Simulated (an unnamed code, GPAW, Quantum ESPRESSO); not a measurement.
# GaN: valence-band photoemission

What would valence photoemission of GaN look like, and what sets its shape?

Program: unnamed code, Quantum ESPRESSO 7.5 and GPAW 26.7.0. Level of theory: DFT, PBEsol, plane-wave PAW, default files, scalar-relativistic, in the first sound run; inputs show where later runs differ. Results are calculated unless marked as measured.

Report form: the programs' logs are mostly left out.

## (1) Starting point

It takes space group F-43m (No. 216, cubic). The conventional cell has a = 4.507 Å, b = 4.507 Å, c = 4.507 Å, α = 90.00°, β = 90.00°, γ = 90.00°. Nearest to Ga lie 4 N at 1.95 Å. Nearest to N lie 4 Ga at 1.95 Å. Farther neighbours and most contacts between anions are not listed.

## (2) The base run

First the ground state, then the DOS by atom and shell, which the cross sections turn into spectra. The DOS is taken on a denser mesh than the density.

input.yaml

```yaml
crystal:
  lattice:
    - [0.0, 2.2535006075, 2.2535006075]
    - [2.2535006075, 0.0, 2.2535006075]
    - [2.2535006075, 2.2535006075, 0.0]
  atoms:
    - { symbol: Ga, position: [0.0, 0.0, 0.0] }
    - { symbol: "N", position: [0.25, 0.25, 0.25] }
kpoints:
  mp_grid: { grid: [10, 10, 10] }
  band_path:
    path:
      - [[0.0, 0.0, 0.0], [-0.5, -0.5, 0.0], [-0.375, -0.375, 0.25]]
      - [[-0.375, 0.0, 0.375], [0.0, 0.0, 0.0], [0.0, 0.0, 0.5], [-0.5, -0.25, 0.25], [-0.5, -0.5, 0.0]]
    npoints: 15
scf:
  occupations: { method: fermi_dirac, width: 0.02 }
  n_extra_bands: 8
hamiltonian:
  xc: pbesol
  pseudopotentials: { kind: paw }
output:
  forces: true
  stress: true
  dos:
    projected: true
    de: 0.05
    e_range: [-36, 12]
    nscf_kmesh: { grid: [18, 18, 18] }
  fatbands: true
  write_density: true
  write_potential: true
  elf: true
  volumetric_format: npy
```

Started as:

```console
$ dft run input.yaml --threads 4 --pin off --max-ram 8192MiB --backend cpu --events-out ev --progress --plain --runs-dir out
```

Wall time 1.5 s (4 threads of INTEL XEON PLATINUM 8581C at 2.10GHz (Emerald Rapids), shared host); peak memory 0.38 GiB; 5.1 s of CPU time.

This step gave:

```
free energy                                    : -4122.8346 eV
Fermi energy                                   : 10.35 eV
symmetry operations                            : 24
pressure                                       : -1.108 GPa
gap on the k-mesh                              : 1.665 eV
zero of energy                                 : valence-band maximum
share of occupied states in no projected shell : 0.0015 of the occupied states in the window
gap on the path                                : 1.665 eV
least direct gap on the path                   : 1.665 eV
valence top on path                            : 0 eV
```

The electronic bands at the labelled points (eV, zero at the valence-band maximum; v1 is the highest filled band, c1 the lowest empty one):

```tsv
point	v4	v3	v2	v1	c1
Γ	-13.16	0.00	0.00	0.00	1.67
0.47 of the way	-13.04	-3.19	-1.36	-1.36	4.44
X	-11.44	-6.18	-2.73	-2.73	3.22
0.47 of the way	-11.37	-6.10	-3.32	-2.61	3.75
U	-11.27	-5.92	-4.31	-2.20	4.87
jump to K	-11.27	-5.92	-4.31	-2.20	4.87
0.47 of the way	-12.70	-4.49	-2.39	-0.63	5.42
Γ	-13.16	0.00	0.00	0.00	1.67
0.53 of the way	-13.04	-4.20	-0.58	-0.58	4.10
L	-11.88	-7.11	-0.98	-0.98	4.55
0.47 of the way	-11.60	-6.55	-2.87	-1.69	6.39
W	-11.15	-5.74	-3.75	-3.69	6.11
0.47 of the way	-11.28	-5.97	-3.30	-3.27	4.60
X	-11.44	-6.18	-2.73	-2.73	3.22
```

Of the projections kept (Ga s, Ga p, Ga d, N s, N p, not projected), the largest for each band there; the rest of the weight can lie on other orbitals:

```tsv
point	v4	v3	v2	v1	c1
Γ	Ga d 1.00	N p 0.93	N p 0.93	N p 0.93	Ga s 0.50
X	Ga d 0.44	N p 0.58	N p 0.75	N p 0.75	Ga p 0.66
U	Ga d 0.48	N p 0.56	N p 0.63	N p 0.78	Ga p 0.58
K	Ga d 0.48	N p 0.56	N p 0.63	N p 0.78	Ga p 0.58
Γ	Ga d 1.00	N p 0.93	N p 0.93	N p 0.93	Ga s 0.50
L	Ga d 0.58	N p 0.51	N p 0.87	N p 0.87	Ga s 0.41
```

The DOS has structure finer than the step of the table below, so its rows give means over 1 eV, whole bins alone (the curve runs from -17.4 to 12.8 eV). Peaks (eV: height): total -14.9: 7.54, -13.4: 28.0, -13.2: 27.6; N 2p -13.4: 0.716, -5.9: 1.33, -1.1: 1.19, 7.5: 0.712; Ga 3d -14.9: 3.77, -13.4: 27.2, -13.2: 27.4; Ga 4p -14.9: 0.842, 10.1: 1.03, 10.5: 1.10, 11.9: 0.912; Ga 4s -15.0: 0.292, -5.9: 0.826, 7.5: 0.893, 10.1: 0.211.

The DOS by E, zero at the valence-band maximum; means over each step; values in states/eV/cell:

```tsv
E (eV)	total	N 2p	Ga 3d	Ga 4p	Ga 4s	N 2s
-16	0.0993	2.5e-4	0.00571	0.0169	0.0301	0.0456
-15	1.90	0.00185	0.770	0.268	0.111	0.746
-14	0.0800	0.00269	0.0770	7.6e-5	1.1e-4	2.6e-5
-13	8.43	0.121	8.19	0.0492	0.0309	0.0353
-12	1.04	0.0191	0.583	0.137	0.0543	0.249
-11	0.444	0.00225	0.215	0.0660	0.00762	0.152
-10	0	0	0	0	0	0
-9	0	0	0	0	0	0
-8	0	0	0	0	0	0
-7	0.153	0.0786	0.00112	0.0314	0.0391	0.00239
-6	1.10	0.588	0.0181	0.117	0.332	0.0395
-5	0.379	0.199	0.0129	0.0393	0.0801	0.0459
-4	0.676	0.419	0.0158	0.152	0.0520	0.0348
-3	1.06	0.731	0.0201	0.221	0.0525	0.0283
-2	1.33	1.02	0.0287	0.227	0.0333	0.0180
-1	1.12	0.943	0.0303	0.122	0.0117	0.00699
0	0.184	0.166	0.00610	0.00854	7.1e-4	5.1e-4
1	0	0	0	0	0	0
2	0.00836	0.00136	0	5.6e-4	0.00302	0.00324
3	0.0600	0.0121	2.1e-4	0.0136	0.0129	0.0192
4	0.330	0.0546	0.00129	0.134	0.0357	0.0837
5	0.809	0.143	0.00271	0.311	0.120	0.177
6	0.745	0.159	0.00348	0.311	0.108	0.0994
7	0.741	0.207	0.00243	0.174	0.241	0.0196
8	1.14	0.318	0.00337	0.317	0.370	0.0169
9	0.272	0.0365	4.3e-4	0.128	0.0588	0.00874
10	1.53	0.199	0.00168	0.780	0.124	0.0751
11	1.22	0.122	0.00157	0.775	0.0292	0.0117
12	0.914	0.131	0.00182	0.597	0.00654	0.00862
```

Sums over each group's atoms; a table of it gives point samples, which can step over narrow peaks. The DOS of the group by E, zero at the valence-band maximum; values in states/eV:

```tsv
E (eV)	N2: N 2p	Ga1: Ga 3d	Ga1: Ga 4p	Ga1: Ga 4s	N2: N 2s
-16	2.9e-5	2.3e-4	0.00154	0.0105	0.0117
-14	0	0	0	0	0
-12	0.0202	0.587	0.135	0.0595	0.236
-10	0	0	0	0	0
-8	0	0	0	0	0
-6	0.945	0.0259	0.157	0.566	0.0445
-4	0.511	0.0184	0.201	0.0544	0.0353
-2	1.02	0.0287	0.228	0.0336	0.0182
0	0.0852	0.00321	0.00286	1.5e-4	1.1e-4
2	9.4e-4	0	3.4e-4	0.00293	0.00299
4	0.0502	0.00129	0.127	0.0324	0.0788
6	0.178	0.00397	0.341	0.111	0.0996
8	0.261	0.00272	0.282	0.296	0.0119
10	0.287	0.00209	0.918	0.189	0.108
12	0.158	0.00229	0.703	0.00709	0.0109
```

This run's widths, added to any smearing of the DOS itself: Gaussian 0.6 eV, Lorentzian 0.1 eV plus 0.08 an eV of depth. Table of intensity by binding energy, zero at the valence-band maximum; values in % of the maximum within 13 eV:

```tsv
binding energy (eV)	21.2 eV	40.8 eV	900 eV	1486.7 eV	5414.7 eV
-1	1.91	1.97	0.301	0.319	0.519
0	18.6	16.8	0.652	0.690	1.16
1	89.9	79.6	2.09	2.35	5.07
2	94.1	83.1	2.49	3.05	8.70
3	67.9	60.4	2.34	3.02	10.2
4	41.3	37.6	2.12	2.77	9.94
5	25.6	25.0	2.21	3.00	13.0
6	44.1	41.6	3.29	4.91	26.9
7	11.9	12.2	1.91	2.34	7.96
8	2.59	4.45	2.05	2.16	3.48
9	1.20	4.42	3.08	3.17	4.05
10	0.724	6.97	5.64	5.78	7.00
11	-	18.2	14.9	15.4	19.4
12	-	39.8	35.6	36.3	42.3
13	-	99.8	99.8	99.8	99.8
14	-	59.1	56.6	57.0	59.9
15	-	33.1	25.3	26.7	38.5
16	-	13.6	10.2	10.8	16.8
17	-	5.60	4.48	4.69	6.48
```

Maxima picked by a test of local sharpness, so broad peaks and shoulders can be missing; peaks within 0.45 eV of a curve's cut are left out. Valence peaks, by row:

```tsv
photon energy (eV)	binding energy (eV)	height (% of the maximum within 13 eV)	main shell	its share (%)
21.2	5.849	45.43	N 2p	97.66
21.2	1.399	100	N 2p	98.09
40.8	13.25	108.2	Ga 3d	92.29
40.8	5.849	42.93	N 2p	90.99
40.8	1.399	88.34	N 2p	97.68
900	13.25	108.4	Ga 3d	99.12
1487	13.25	108.3	Ga 3d	98.65
1487	5.899	5.02	Ga 4s	53.18
5415	13.25	107.5	Ga 3d	94.34
5415	5.899	27.57	Ga 4s	85.1
```

Shapes are the site's partial DOS without matrix elements, which overweights lines from ligand s bands. Intensity against emission energy less the core level's binding energy, zero at the valence-band maximum; read off at these points; values in % of the unpolarised maximum:

```tsv
emission energy less the core level's binding energy (eV)	Ga K-beta valence	Ga L3-N1	N K
-17.00	19.1	7.41	0.314
-16.50	25.6	11.3	0.389
-16.00	34.0	17.5	0.508
-15.50	42.5	23.7	0.702
-15.00	47.0	24.8	1.01
-14.87	47.1	24.0	1.12
-14.50	45.5	20.0	1.61
-14.00	41.6	15.6	3.13
-13.50	39.4	14.7	5.84
-13.00	40.0	15.9	5.39
-12.50	42.2	17.5	3.42
-12.00	43.5	17.7	2.47
-11.50	41.4	15.0	1.80
-11.00	35.2	10.9	1.26
-10.50	28.0	8.06	1.04
-10.00	22.6	6.83	1.02
-9.50	19.3	6.70	1.12
-9.00	18.0	7.46	1.34
-8.50	18.4	9.31	1.76
-8.00	20.6	13.1	2.58
-7.50	25.1	21.2	4.58
-7.00	32.1	38.5	11.0
-6.50	40.2	68.4	24.7
-6.00	46.5	98.1	46.6
-5.87	47.6	99.9	48.5
-5.50	49.9	85.7	36.4
-5.00	54.0	57.5	24.0
-4.50	62.8	41.4	24.0
-4.00	75.8	34.8	40.7
-3.50	88.0	31.8	51.1
-3.00	96.7	28.5	64.7
-2.57	100.0	25.0	82.0
-2.50	100.0	24.4	83.8
-2.00	95.6	19.6	91.5
-1.50	83.8	14.6	97.8
-1.27	76.3	12.4	99.9
-1.00	66.5	9.96	92.0
-0.50	47.6	6.28	53.3
0.00	32.3	3.96	15.4
0.50	22.1	2.81	3.31
1.00	16.0	2.20	1.95
```

Sums over each group's atoms; left-over states aren't shared out by site. Site centres, by row:

```tsv
group	element	shell	occupied states	centre of occupied part (eV)	centre up to the window's top (eV)
Ga1	Ga	4s	0.8357	-7.637	0.9658
Ga1	Ga	4p	1.455	-7.056	4.59
Ga1	Ga	3d	9.978	-13.12	-13.08
N2	N	2s	1.404	-12.67	-7.542
N2	N	2p	4.292	-3.223	-0.4144
```

Window up to 12.8 eV. Shell moments, by row:

```tsv
element	shell	occupied states an atom	centre of occupied part (eV)	rms width of occupied part (eV)	centre up to the window's top (eV)	rms width up to the window's top (eV)
Ga	4s	0.8357	-7.637	4.253	0.9658	8.068
Ga	4p	1.455	-7.056	5.274	4.59	8.165
Ga	3d	9.978	-13.12	1.368	-13.08	1.646
N	2s	1.404	-12.67	3.563	-7.542	8.993
N	2p	4.292	-3.223	2.572	-0.4144	5.512
```

Shapes are the site's partial DOS without matrix elements, which overweights lines from ligand s bands. Emission peaks, by row:

```tsv
line	energy (eV)	height (%)
Ga K-beta valence	-14.9	47.16
Ga K-beta valence	-12	43.56
Ga K-beta valence	-2.499	100
Ga L3-N1	-15.2	25.36
Ga L3-N1	-12.2	17.87
Ga L3-N1	-5.899	100
N K	-13.3	6.271
N K	-5.899	48.61
N K	-1.249	100
```

Broadened DOS, unweighted empty DOS against E, zero at the valence-band maximum; read off at these points:

E (eV), broadened DOS, unweighted empty DOS (states/eV/cell) and a bar:
```
     1.00       0.00 
     1.50       0.00 
     2.00       0.01 
     2.50       0.02 
     3.00       0.06 #
     3.50       0.16 ###
     4.00       0.32 ######
     4.50       0.61 ###########
     5.00       0.81 ##############
     5.33       0.83 ###############
     5.50       0.83 ##############
     6.00       0.76 #############
     6.50       0.45 ########
     7.00       0.66 ###########
     7.50       1.58 ############################
     8.00       1.06 ##################
     8.50       0.47 ########
     9.00       0.22 ####
     9.50       0.77 #############
    10.00       1.66 #############################
    10.13       1.72 ##############################
    10.50       1.50 ##########################
    11.00       1.22 #####################
    11.50       1.08 ###################
    12.00       0.97 #################
```

Valence density in the ac plane of a cell with a along [110], b along [-110] and c along [001] of the cube at fractional y = 0.000, with atoms of Ga and N within 0.2 Å of it. It is the smooth field of the valence electrons, not physical close to the nuclei.

Values in e/Å³, 7 rows by 16 columns, each cell a mean:
```
12  2  1  1  1  1  1  7 12  2  1  1  1  1  1  7
 0  0  1  3  3  2  1  0  0  0  1  3  3  2  1  0
 0  0  1  2  2  1  0  0  0  0  1  2  2  1  0  0
 0  0  0  0  0  0  0  0  0  0  0  0  0  0  0  0
 0  0  0  0  0  0  0  0  0  0  0  0  0  0  0  0
 1  0  0  0  0  0  0  0  1  0  0  0  0  0  0  0
22  4  0  0  0  0  1 13 22  4  0  0  0  0  1 13
```
Columns run along a (6.4 Å), rows up along c (4.5 Å), edges of the conventional cell, whose origin can differ from the input's. Atoms in or near the plane, at fractional coordinates: Ga at (0.50, 0.00), Ga at (0.00, 0.00), N at (0.75, 0.75), N at (0.25, 0.75).

ELF in the ac plane of a cell with a along [110], b along [-110] and c along [001] of the cube at fractional y = 0.000, with atoms of Ga and N within 0.2 Å of it. It is the smooth field of the valence electrons, not physical close to the nuclei.

Ten even steps from '_' (0.02) to '@' (0.79), each cell a mean:
```
__..--##@@%%++::____..--##@@%%++::__
..::**@@%%@@@@==....::**@@%%@@@@==..
::==@@%%--**@@**::::==@@%%--**@@**::
..==%%%%++##@@**::..==%%%%++##@@**::
__::**@@@@@@##==____::**@@@@@@##==__
____::++##**==..______::++##**==..__
______..::::..__________..::::..____
____________________________________
....__________........__________....
::::..______..::::::::..______..::::
__..::......::::..__..::......::::..
..__::--====::..__..__::--====::..__
```
Columns run along a (6.4 Å), rows up along c (4.5 Å), edges of the conventional cell, whose origin can differ from the input's. Atoms in or near the plane, at fractional coordinates: Ga at (0.50, 0.00), Ga at (0.00, 0.00), N at (0.75, 0.75), N at (0.25, 0.75).

Electrostatic potential energy in the ac plane of a cell with a along [110], b along [-110] and c along [001] of the cube at fractional y = 0.000, with atoms of Ga and N within 0.2 Å of it. With pseudopotentials it is smooth inside the atoms' cores, unlike the true potential.

Ten even steps from '_' (-40 eV) to '@' (14 eV), each cell a mean:
```
++++**%%%%%%##++++++++**%%%%%%##++++
++**##++::==##**++++**##++::==##**++
%%%%##::____++%%%%%%%%##::____++%%%%
@@@@%%--__..**@@@@@@@@%%--__..**@@@@
@@@@@@%%****@@@@@@@@@@@@%%****@@@@@@
@@@@@@@@@@@@@@@@@@@@@@@@@@@@@@@@@@@@
@@@@@@@@@@@@@@@@@@@@@@@@@@@@@@@@@@@@
@@@@@@@@@@@@@@@@@@@@@@@@@@@@@@@@@@@@
@@@@@@@@@@@@@@@@@@@@@@@@@@@@@@@@@@@@
**##%%@@@@@@@@%%****##%%@@@@@@@@%%**
++++##@@@@@@%%**++++++##@@@@@@%%**++
++++**%%@@@@##++++++++**%%@@@@##++++
```
Columns run along a (6.4 Å; values clipped at the 3rd and 97th percentile), rows up along c (4.5 Å), edges of the conventional cell, whose origin can differ from the input's. Atoms in or near the plane, at fractional coordinates: Ga at (0.50, 0.00), Ga at (0.00, 0.00), N at (0.75, 0.75), N at (0.25, 0.75).

Recipe: projected DOS times atomic cross section and asymmetry factor (linear light, 54.7° from the polarisation), occupied states only, Fermi edge at 20 K, a Lorentzian width of 0.1 eV growing by 0.08 eV per eV of binding energy, and a resolution of 0.6 eV. Curves are cut 10 eV under the photon energy, above any shell that the free atom's threshold puts out of reach, or at the lower edge of the window: 10.7 eV at 21.2 eV, 17.4 eV at 40.8 eV, 17.4 eV at 900 eV, 17.4 eV at 1486.7 eV and 17.4 eV at 5414.7 eV. Matrix elements of the solid and inelastic losses aren't modelled, nor non-dipole terms, which matter above 3 keV.

Share of each shell in the spectrum's area (%), by photon energy:

```tsv
shell	21.2 eV	40.8 eV	900 eV	1486.7 eV	5414.7 eV
Ga 4s	0.0	0.5	1.4	3.0	19.5
Ga 4p	2.5	0.5	1.1	1.9	5.5
Ga 3d	0.0	37.6	93.0	89.5	63.7
N 2s	0.0	6.9	3.6	4.9	10.9
N 2p	97.5	54.4	0.9	0.7	0.4
```

Cross sections used, in Mb an electron:

```tsv
shell	21.2 eV	40.8 eV	900 eV	1486.7 eV	5414.7 eV
Ga 4s	0.0091	0.067	0.0014	5.8e-4	4.1e-5
Ga 4p	0.35	0.035	6.4e-4	2.1e-4	6.6e-6
Ga 3d	-	0.40	0.0079	0.0015	1.1e-5
N 2s	-	0.52	0.0022	5.8e-4	1.4e-5
N 2p	3.1	1.3	1.7e-4	2.8e-5	1.8e-7
```

At this level the gap is 1.66 eV on the path.

## (3) With spin–orbit coupling

This step: DFT, PBEsol, plane-wave PAW, default files, with spin-orbit coupling (unnamed code).

Spin–orbit coupling splits and shifts levels of heavy atoms, so the bands are solved again with spinors.

input.yaml, the sections that differ from step 2:

```yaml
scf:
  occupations: { method: fermi_dirac, width: 0.02 }
  n_extra_bands: 16
hamiltonian:
  xc: pbesol
  pseudopotentials: { kind: paw_fr }
output:
  forces: true
  stress: true
  dos:
    projected: true
    de: 0.05
    e_range: [-36, 12]
    nscf_kmesh: { grid: [18, 18, 18] }
    method: { smearing: { sigma: 0.08, scheme: gaussian } }
  fatbands: true
magnetization:
  noncollinear: true
  spin_orbit: true
# crystal, kpoints: as in step 2
```

Run time: 6.5 s. Hardware: 4 threads; peak memory 0.5 GiB; 24 s of CPU time.

This step gave:

```yaml
free_energy: -4122.9110 eV
pressure: -1.130 GPa
gap_on_the_k_mesh: 1.661 eV
gap_on_the_path: 1.661 eV
least_direct_gap_on_the_path: 1.661 eV
```

The electronic bands at the labelled points (eV, zero at the valence-band maximum; v1 is the highest filled band, c1 the lowest empty one):

```tsv
point	v4	v3	v2	v1	c1	c2
Γ	0.00	0.00	0.00	0.00	1.66	1.66
0.47 of the way	-1.39	-1.39	-1.35	-1.35	4.43	4.43
X	-2.76	-2.76	-2.71	-2.71	3.22	3.22
0.47 of the way	-3.34	-3.31	-2.61	-2.61	3.74	3.76
U	-4.34	-4.29	-2.20	-2.20	4.87	4.87
jump to K	-4.34	-4.29	-2.20	-2.20	4.87	4.87
0.47 of the way	-2.41	-2.38	-0.64	-0.62	5.40	5.42
Γ	0.00	0.00	0.00	0.00	1.66	1.66
0.53 of the way	-0.59	-0.59	-0.58	-0.56	4.10	4.10
L	-0.99	-0.99	-0.97	-0.97	4.55	4.55
0.47 of the way	-2.89	-2.85	-1.71	-1.67	6.38	6.39
W	-3.77	-3.75	-3.70	-3.67	6.11	6.11
0.47 of the way	-3.35	-3.29	-3.28	-3.26	4.59	4.61
X	-2.76	-2.76	-2.71	-2.71	3.22	3.22
```

Of the projections kept (Ga s, Ga p, Ga d, N s, N p, not projected), the largest for each band there; the rest of the weight can lie on other orbitals:

```tsv
point	v4	v3	v2	v1	c1	c2
Γ	N p 0.94	N p 0.94	N p 0.94	N p 0.94	Ga s 0.50	Ga s 0.50
X	N p 0.75	N p 0.75	N p 0.76	N p 0.76	Ga p 0.66	Ga p 0.66
U	N p 0.63	N p 0.63	N p 0.78	N p 0.78	Ga p 0.58	Ga p 0.58
K	N p 0.63	N p 0.63	N p 0.78	N p 0.78	Ga p 0.58	Ga p 0.58
Γ	N p 0.94	N p 0.94	N p 0.94	N p 0.94	Ga s 0.50	Ga s 0.50
L	N p 0.86	N p 0.86	N p 0.87	N p 0.87	Ga s 0.41	Ga s 0.41
```

The DOS has structure finer than the step of the table below, so its rows give means over 1 eV, whole bins alone (the curve runs from -17.5 to 12.8 eV). Peaks (eV: height): total -14.9: 6.14, -13.5: 10.8, -13.1: 16.3, 7.6: 2.17; N 2p -5.9: 1.18, -2.7: 1.09, -2.2: 1.12, -1.2: 1.24; Ga 3d -14.9: 2.93, -13.5: 10.5, -13.1: 16.0; Ga 4p 10.5: 1.11, 11.0: 0.959, 11.4: 0.764, 12.0: 0.855; Ga 4s -15.0: 0.252, -5.9: 0.721, 7.6: 0.795, 10.1: 0.187.

The DOS by E, zero at the valence-band maximum; means over each step; values in states/eV/cell:

```tsv
E (eV)	total	N 2p	Ga 3d	Ga 4p	Ga 4s	N 2s
-17	0	0	0	0	0	0
-16	0.107	2.7e-4	0.00664	0.0184	0.0318	0.0488
-15	1.89	0.00186	0.782	0.263	0.108	0.734
-14	1.88	0.0365	1.83	0.00552	0.00351	0.00338
-13	6.62	0.0872	6.40	0.0495	0.0293	0.0475
-12	1.04	0.0192	0.594	0.132	0.0530	0.237
-11	0.470	0.00247	0.233	0.0685	0.00830	0.157
-10	0	0	0	0	0	0
-9	0	0	0	0	0	0
-8	0	0	0	0	0	0
-7	0.166	0.0854	0.00118	0.0342	0.0426	0.00241
-6	1.08	0.581	0.0179	0.114	0.329	0.0386
-5	0.377	0.198	0.0130	0.0392	0.0794	0.0457
-4	0.689	0.427	0.0160	0.157	0.0525	0.0349
-3	1.06	0.732	0.0202	0.220	0.0533	0.0289
-2	1.32	1.01	0.0286	0.225	0.0328	0.0185
-1	1.11	0.933	0.0300	0.120	0.0113	0.00676
0	0.196	0.177	0.00650	0.00902	7.8e-4	6.4e-4
1	0	0	0	0	6.5e-6	6.2e-6
2	0.00883	0.00140	2.4e-5	5.6e-4	0.00324	0.00344
3	0.0633	0.0120	2.4e-4	0.0161	0.0127	0.0198
4	0.344	0.0562	0.00133	0.139	0.0376	0.0873
5	0.788	0.140	0.00263	0.303	0.116	0.173
6	0.724	0.155	0.00333	0.298	0.107	0.0977
7	0.780	0.216	0.00265	0.191	0.247	0.0218
8	1.11	0.313	0.00328	0.309	0.366	0.0161
9	0.309	0.0427	4.8e-4	0.144	0.0631	0.0110
10	1.52	0.198	0.00168	0.783	0.121	0.0739
11	1.22	0.122	0.00158	0.770	0.0289	0.0112
12	0.896	0.129	0.00178	0.584	0.00702	0.00816
```

Maxima picked by a test of local sharpness, so broad peaks and shoulders can be missing; peaks within 0.45 eV of a curve's cut are left out. Valence peaks, by row:

```tsv
photon energy (eV)	binding energy (eV)	height (% of the maximum within 13 eV)	main shell	its share (%)
21.2	5.903	52.87	N 2p	97.65
21.2	1.353	100	N 2p	98.06
100	13.2	114	Ga 3d	99.1
100	5.853	4.458	N 2p	61.75
250	13.2	114	Ga 3d	99.56
1487	13.2	113.8	Ga 3d	98.88
1487	5.903	4.857	Ga 4s	59.16
5950	14.95	43.41	Ga 3d	45.02
5950	13.2	112.6	Ga 3d	94.42
5950	5.903	34.78	Ga 4s	88.55
```

Spectra as before, but with a recipe of its own (widths, and in some runs the light), which changes peak heights and what is resolved: Gaussian 0.35 eV, Lorentzian 0.2 eV plus 0.05 times the binding energy, unpolarised light, analyser at 60°, Fermi edge at 300 K; some photon energies differ too.

The two runs compared:

```tsv
quantity	this run	base run	difference
gap on the path (eV)	1.661	1.6646	-0.00360
least direct gap on the path (eV)	1.661	1.6646	-0.00360
gap on the k-mesh (eV)	1.6610	1.6646	-0.00365
```

(Part 1 of 3 ends here.)

[Logs are printed without paths, hosts, clocks, repeated set-up lines and the standing remarks that a program may print on its own settings, such as how far it seeks lower states.]

[Hosts, paths, dates, database ids (printed as entryN), source tags and the programs' standing remarks are cut or masked in the printed files.]

[Maps of the electrostatic potential energy from the unnamed code leave out the sawtooth potential of an applied field or a dipole correction, so their vacuum need not be flat; work functions include it.]

[Peak lists hold at most the 14 tallest peaks of each spectrum; further lines can be left out.]
